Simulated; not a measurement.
# Quasiparticle gap of SnF4 (I4/mmm)

Aim: the quasiparticle gap of SnF4 (I4/mmm), starting from PBE.

Method: PBE, then G0W0 on it, plane waves, PAW.

**1. Set-up**

The structure is tetragonal, space group I4/mmm (No. 139). The conventional cell has a = 4.050 Å, b = 4.050 Å, c = 7.930 Å, α = 90.00°, β = 90.00°, γ = 90.00°. Nearest to Sn lie 6 F at 1.88 to 2.02 Å. Nearest to F lie 1 Sn at 1.88 Å. Nearest to F lie 2 Sn at 2.02 Å. Farther neighbours and most contacts between anions are not listed.

As a file:

```cif
data_structure
_symmetry_space_group_name_H-M 'P 1'
_symmetry_Int_Tables_number 1
_cell_length_a 4.8911
_cell_length_b 4.8911
_cell_length_c 4.8911
_cell_angle_alpha 131.085
_cell_angle_beta 131.085
_cell_angle_gamma 71.679
_cell_volume 65.04
loop_
_atom_site_label
_atom_site_type_symbol
_atom_site_fract_x
_atom_site_fract_y
_atom_site_fract_z
_atom_site_occupancy
Sn1 Sn 0.00000 0.00000 0.00000 1
F2 F 0.23700 0.23700 0.00000 1
F3 F 0.76300 0.76300 0.00000 1
F4 F 0.50000 0.00000 0.50000 1
F5 F 0.00000 0.50000 0.50000 1
```

The cell and positions come from the Crystallography Open Database and are kept as given unless a step says otherwise. The default PAW set here is soft_2. Its files were made with PBE.

**2. The PBE band structure**

Levels along a band path and on the mesh show where this functional puts the band edges.

This step: DFT, PBE, plane waves, PAW.

Contents of input.yaml:

```yaml
crystal:
  lattice:
    - [-2.025, 2.025, 3.965]
    - [2.025, -2.025, 3.965]
    - [2.025, 2.025, -3.965]
  atoms:
    - { symbol: Sn, position: [0.0, 0.0, 0.0] }
    - { symbol: F, position: [0.237, 0.237, 0.0] }
    - { symbol: F, position: [0.763, 0.763, 0.0] }
    - { symbol: F, position: [0.5, 0.0, 0.5] }
    - { symbol: F, position: [0.0, 0.5, 0.5] }
kpoints:
  mp_grid: { grid: [8, 8, 8] }
  band_path:
    path:
      - [[0.0, 0.0, 0.0], [1.140690938107e-17, -1.140690938107e-17, 0.5], [0.25, 0.25, 0.25], [1.330369694729e-17, 0.5, -1.330369694729e-17], [0.0, 0.0, 0.0], [0.5, 0.5, -0.5], [0.3152084204634, 0.6847915795366, -0.3152084204634]]
      - [[-0.3152084204634, 0.3152084204634, 0.3152084204634], [0.0, 0.0, 0.0]]
      - [[1.140690938107e-17, -1.140690938107e-17, 0.5], [-0.1304168409268, 0.1304168409268, 0.5]]
      - [[0.5, 0.5, -0.1304168409268], [0.5, 0.5, -0.5]]
    npoints: 10
hamiltonian:
  xc: pbe
scf:
  occupations: { method: fermi_dirac, width: 0.02 }
  n_extra_bands: 5
output:
  forces: true
  stress: true
  eigenvalues: true
  write_density: true
  write_potential: true
  elf: true
  volumetric_format: npy
```

Command:

```console
$ dft run input.yaml --threads 3 --pin off --max-ram 64512MiB --backend cuda --events-out ev --progress --plain --runs-dir out --devices 1 --max-vram 24GiB  # rebuilt from the run's record
```

Numbers of over 12 decimals in the logs are rounded to 6 here.

What it wrote:

```text
scf.n_extra_bands = 5 over 21 filled bands (N_el = 42.0): the run solves 26 bands
GPUs: using 1 of 1 available (devices: 1).
Engine: dft, x86_64-unknown-linux-gnu
Pseudopotentials: kind: paw
Pseudopotential: Sn, paw, valence charge 14, recommended cutoff 420 eV (normal), Sn.paw
Pseudopotential: F, paw, valence charge 7, recommended cutoff 420 eV (normal), F.paw
Functional definition: PBE
  parameter kappa = 0.804
  parameter beta = 0.066725
  exchange = pbe_x(kappa = kappa, mu = beta*pi^2/3)
  correlation = pbe_c(beta = beta)
device memory: the entry about to start is reckoned to put 2.3 GiB on a device that reports 78.0 GiB free (of which the cap on the GPU budget leaves the run 24.0 GiB)
GPU FFT provider: cuFFT
GPU libraries: cuBLAS 13.8.2, cuFFT 12.4.0, cuSOLVER 12.3.4
Crystal: 5 atoms, lattice volume = 65.036 Å³
Basis set: ecut = 420 eV, 1273 PW (Γ), exchange–correlation on 72×72×72 points (8 copies of the dense FFT grid, shifted against one another)
Bands: 26, of which v1, the nominal top of the filled ones, is band 21 counted from 1 (20 counted from 0)
Symmetry: 16 space group operations
Space group: I4/mmm (ITA 139), of the structure as read, at distance tolerance 4.0e-5 Å
k-points: 59 of 512
Non-local potential: Sn, projectors of the file, l = 0: 2, l = 1: 2, l = 2: 2, l = 3: 2
Non-local potential: F, projectors of the file, l = 0: 2, l = 1: 2, l = 2: 1
PAW form: soft (Blöchl's): semilocal exchange-correlation on the pseudo side does not see the compensation charge
PAW one-centre angular grid: Sn, 590 points (default); XC on 64 Gauss nodes
PAW one-centre angular grid: F, 110 points (default); XC on 64 Gauss nodes
Initial density: superposition of atomic densities (neutral atoms: chi_scale 0, normalization atom), corrected by the library's trained network
Initial wavefunctions: pseudopotential atomic-orbital guess
GPU buffer pool allocated for 46656 grid points (all kernels)
GPU transforms: local potential and band sums: pruned to the plane-wave sphere, on 36×36×36
Functional: x = pbe(κ = 0.804, μ = 0.219515), c = pbe(β = 0.066725)
SCF iter   1: F=—  HF=-9258.210933 eV  |F-HF|=—  |Δ(HF+E_count)|=         —  Δρ=2.22e-3  dr2=2.96e-3  ethr=1.77e-3  ⟨swp⟩=6.3  Hψ=7493  notcnv=0
preconditioner: auto → none  [insulator: Δε(μ)=3.596 eV  Ē_g=20.621 eV  σ=0.020 eV  W_gap=1.00  n_scr=14 (ndim 8)  ℏωp=29.8 eV  f_vac=0.107  D(μ)=0.00/eV (n_scr^D=0)  ε∞_Penn≈3.1]
SCF iter   2: F=—  HF=-9258.211693 eV  |F-HF|=—  |Δ(HF+E_count)|=   7.60e-4  Δρ=2.27e-3  dr2=1.57e-3  ethr=7.04e-6  ⟨swp⟩=2.8  Hψ=3526  notcnv=0  defer=59
SCF iter   3: F=—  HF=-9258.211566 eV  |F-HF|=—  |Δ(HF+E_count)|=   1.27e-4  Δρ=6.99e-4  dr2=1.39e-4  ethr=3.74e-6  ⟨swp⟩=2.0  Hψ=2330  notcnv=0  defer=59
SCF iter   4: F=—  HF=-9258.211722 eV  |F-HF|=—  |Δ(HF+E_count)|=   1.57e-4  Δρ=1.33e-4  dr2=4.18e-6  ethr=3.30e-7  ⟨swp⟩=2.7  Hψ=2733  notcnv=0  defer=59
SCF iter   5: F=—  HF=-9258.211894 eV  |F-HF|=—  |Δ(HF+E_count)|=   1.72e-4  Δρ=4.40e-5  dr2=4.06e-7  ethr=9.96e-9  ⟨swp⟩=2.0  Hψ=2655  notcnv=0  defer=59
SCF iter   6: F=—  HF=-9258.211895 eV  |F-HF|=—  |Δ(HF+E_count)|=   4.35e-7  Δρ=1.90e-5  dr2=1.27e-7  ethr=2.38e-10  ⟨swp⟩=13.0  Hψ=12271  notcnv=0
SCF iter   7: F=-9258.211895 eV  HF=-9258.211895 eV  |F-HF|=2.40e-9  |Δ(HF+E_count)|=   3.60e-8  Δρ=3.72e-6  dr2=4.93e-9  ethr=2.38e-10  ⟨swp⟩=9.8  Hψ=10953  notcnv=0
SCF 1 converged in 7 iterations: F = -9258.211895 eV  dr2 = 4.93e-9
  greatest PAW one-centre occupation: 0.996 electrons in one spin orbital (limit 2), on the Sn atom at site 0 (counted from 0), in its partial waves of l = 2
device memory: the entry about to start is reckoned to put 2.6 GiB on a device that reports 75.6 GiB free (of which the cap on the GPU budget leaves the run 24.0 GiB)
NSCF: frozen V_eff on 94 k-points, pencils in batches of 32, up to order 116
SCF converged after 7 iterations
Free energy (F): -9258.211895 eV
Harris-Foulkes:  -9258.211895 eV  (|F-HF|=2.40e-9)
Internal energy: -9258.211895 eV  (E = F + TS)
E sigma→0 (E₀):  -9258.211895 eV
Fermi energy:    4.504376 eV
--- Per-component energies (eV) ---
  E_band       = -297.554449
  E_kinetic    = 1015.400933
  E_local      = -3443.587082  (includes V_loc(G=0)·N_el)
  E_nonlocal   = 265.641502
  E_hartree    = 1502.931444
  E_xc         = -696.595214
  E_vxc        = -499.544052  (∫ρ·V_xc dr)
  E_paw        = -4952.769953  (= ΣΔE_a)
  E_vpaw       = -641.339232  (= ΣTr[D̂ρ^β])
  E_aug_tail   = 0.008332  (compensation charges beyond the density's cutoff)
  E_ewald      = -2949.241856
  E_smearing   = -0.000000  (= −TS)
  E_closure    = -0.000000  (closes the sum)
  Σ components = -9258.211895   (vs F -9258.211895, Δ=0.00e0)
--- Forces (eV/Å), atoms counted from 1 ---
  atom   1  Sn    -0.00000000     0.00000000    -0.00000000
  atom   2  F     -0.00000000     0.00000000     0.64932809
  atom   3  F     -0.00000000     0.00000000    -0.64932809
  atom   4  F     -0.00000000     0.00000000     0.00000000
  atom   5  F      0.00000000     0.00000000     0.00000000
  max |Σ_I F_I| component: 2.22e-16 eV/Å
--- Stress (GPa, compression-positive) ---
        8.354946       0.000000       0.000000
        0.000000       8.354946       0.000000
        0.000000      -0.000000       8.669534
  P = ⅓ Tr σ = 8.4598 GPa (84.598 kbar)
--- Band table (eV; the first three rows and the last of 59) ---
  k-point 0: bands = [... 17 lower, 1.5009, 1.5009, 2.4672, 2.4672, 6.2662, 14.5108, 15.5800, 15.5800, ... 1 higher]
  k-point 1: bands = [... 17 lower, 1.6467, 1.6634, 2.1954, 2.4719, 6.7505, 14.5933, 14.9786, 15.6221, ... 1 higher]
  k-point 2: bands = [... 17 lower, 1.6561, 1.8751, 2.0720, 2.4746, 7.9614, 13.6032, 14.2412, 15.3771, ... 1 higher]
  k-point 58: bands = [... 17 lower, 1.6689, 1.6689, 2.5485, 2.5485, 7.4451, 13.2866, 15.4129, 16.0791, ... 1 higher]
```

Run time: 11 s. Hardware: 1 × NVIDIA H100 80GB HBM3 (shared by 3 runs) with 3 threads of AMD EPYC 7R13 (Zen 3), shared host; peak memory 0.97 GiB.

This step gave:

| Item | Value |
| --- | --- |
| pressure | 8.460 GPa |
| filled bands | 21 |
| gap | 3.561 eV |
| valence top at | X |
| conduction bottom at | Γ |
| least direct gap | 3.799 eV |

Over mesh and path the gap is 3.561 eV, from k = (0.000, 0.000, 0.500) to k = Γ. The least direct gap found is 3.799 eV, at k = Γ. The pressure in this cell is 8 GPa; the cell is kept.

The electronic bands at the labelled points (eV, zero at the top of the highest nominally filled band):

| point | band 18 | band 19 | band 20 | band 21 | band 22 | band 23 | band 24 | band 25 |
| --- | --- | --- | --- | --- | --- | --- | --- | --- |
| Γ | -1.20 | -1.20 | -0.24 | -0.24 | 3.56 | 11.81 | 12.87 | 12.87 |
| halfway | -1.05 | -0.83 | -0.63 | -0.23 | 5.26 | 10.90 | 11.54 | 12.67 |
| X | -0.95 | -0.62 | -0.28 | 0.00 | 7.99 | 8.94 | 9.54 | 11.37 |
| halfway | -1.02 | -0.78 | -0.21 | -0.03 | 7.99 | 9.03 | 9.45 | 11.35 |
| P | -1.11 | -1.11 | -0.10 | -0.10 | 7.99 | 9.24 | 9.24 | 11.32 |
| halfway | -0.97 | -0.89 | -0.31 | -0.23 | 6.73 | 9.42 | 11.13 | 11.67 |
| N | -0.81 | -0.75 | -0.62 | -0.49 | 6.21 | 9.56 | 12.04 | 12.45 |
| halfway | -1.04 | -0.87 | -0.48 | -0.37 | 4.64 | 11.18 | 12.37 | 12.66 |
| Γ | -1.20 | -1.20 | -0.24 | -0.24 | 3.56 | 11.81 | 12.87 | 12.87 |
| halfway | -1.12 | -1.12 | -0.20 | -0.20 | 4.21 | 10.92 | 13.11 | 13.11 |
| M | -1.04 | -1.04 | -0.16 | -0.16 | 4.74 | 10.58 | 12.71 | 13.37 |
| halfway | -1.04 | -0.98 | -0.25 | -0.17 | 5.08 | 10.76 | 11.75 | 13.11 |
| S | -1.01 | -0.82 | -0.49 | -0.25 | 5.95 | 10.18 | 11.27 | 12.64 |
| jump to S0 | -1.01 | -0.82 | -0.49 | -0.25 | 5.95 | 10.18 | 11.27 | 12.64 |
| halfway | -0.98 | -0.72 | -0.70 | -0.45 | 4.99 | 10.82 | 12.52 | 12.89 |
| Γ | -1.20 | -1.20 | -0.24 | -0.24 | 3.56 | 11.81 | 12.87 | 12.87 |
| jump to X | -0.95 | -0.62 | -0.28 | 0.00 | 7.99 | 8.94 | 9.54 | 11.37 |
| halfway | -1.01 | -0.61 | -0.31 | -0.01 | 7.61 | 9.32 | 9.69 | 11.36 |
| R | -1.17 | -0.59 | -0.38 | -0.02 | 6.99 | 9.94 | 10.11 | 11.30 |
| jump to G | -1.17 | -0.59 | -0.38 | -0.02 | 6.99 | 9.94 | 10.11 | 11.30 |
| halfway | -1.15 | -0.81 | -0.36 | -0.11 | 5.38 | 10.88 | 11.60 | 12.03 |
| M | -1.04 | -1.04 | -0.16 | -0.16 | 4.74 | 10.58 | 12.71 | 13.37 |

ELF in the ac plane of the conventional cell at fractional y = 0.000, with atoms of Sn and F within 0.2 Å of it. It is the smooth field of the valence electrons, not physical close to the nuclei.

Ten even steps from '0' (0.00) to '9' (0.81), each cell a mean:
```
00125988983210
11213799962121
32211367521123
87620012101467
79951000003798
69972000004898
99961000003899
98620000000479
54200244310024
00003789862000
00037999995100
00048986997200
00048998996200
00015899974000
21001467631012
76410012100257
99840000002699
79972000004898
69962000004898
88741000002688
55310244310245
12212689741122
01214899972210
00125976883200
```
Columns run along a (4.0 Å), rows up along c (7.9 Å), edges of the conventional cell, whose origin can differ from the input's. Atoms in or near the plane, at fractional coordinates: Sn at (0.00, 0.00), F at (0.00, 0.24), F at (0.00, 0.76), F at (0.50, 0.50), F at (0.50, 0.00).

Valence density in the ac plane of the conventional cell at fractional y = 0.000, with atoms of Sn and F within 0.2 Å of it. It is the smooth field of the valence electrons, not physical close to the nuclei.

Ten even steps from '0' (0 e/Å³) to '9' (15 e/Å³), each cell a mean:
```
74100146310026
21000011000002
00000000000000
10000000000001
42000000000013
84100000000026
42000000000013
00000000000000
00000000000000
00000000000000
00000123200000
00000268410000
00000146300000
00000011000000
00000000000000
00000000000000
21000000000001
74100000000015
74100000000025
21000000000002
00000000000000
10000000000000
42100123200013
95100268410037
```
Columns run along a (4.0 Å), rows up along c (7.9 Å), edges of the conventional cell, whose origin can differ from the input's. Atoms in or near the plane, at fractional coordinates: Sn at (0.00, 0.00), F at (0.00, 0.24), F at (0.00, 0.76), F at (0.50, 0.50), F at (0.50, 0.00).

(Continued in part 2 of 2.)

[Paths, hosts, dates, memory and timing lines, banners, echoed tables and standing remarks are left out of the program output.]

[Logs are printed without paths, hosts, clocks, repeated set-up lines and the standing remarks that a program may print on its own settings, such as how far it seeks lower states.]

[Runs of the session that timed out or met a known fault of the program may be left out.]

[Cells called generated may have been cut or substituted from an entry of the Crystallography Open Database or the Materials Project.]

[Hosts, paths, dates, database ids (printed as entryN), source tags and the programs' standing remarks are cut or masked in the printed files.]

[Where an RPA ε∞ is given, it is that of the G0W0 mesh and is not shown converged in it. Names of k-points follow the symmetry that the program found, which can be lower than the space group named. Band edges on a path are those of the sampled points; other points can move an edge, and change direct to indirect where valleys lie close.]

[Hybrid gaps are those of their k-mesh and are not shown converged in it.]
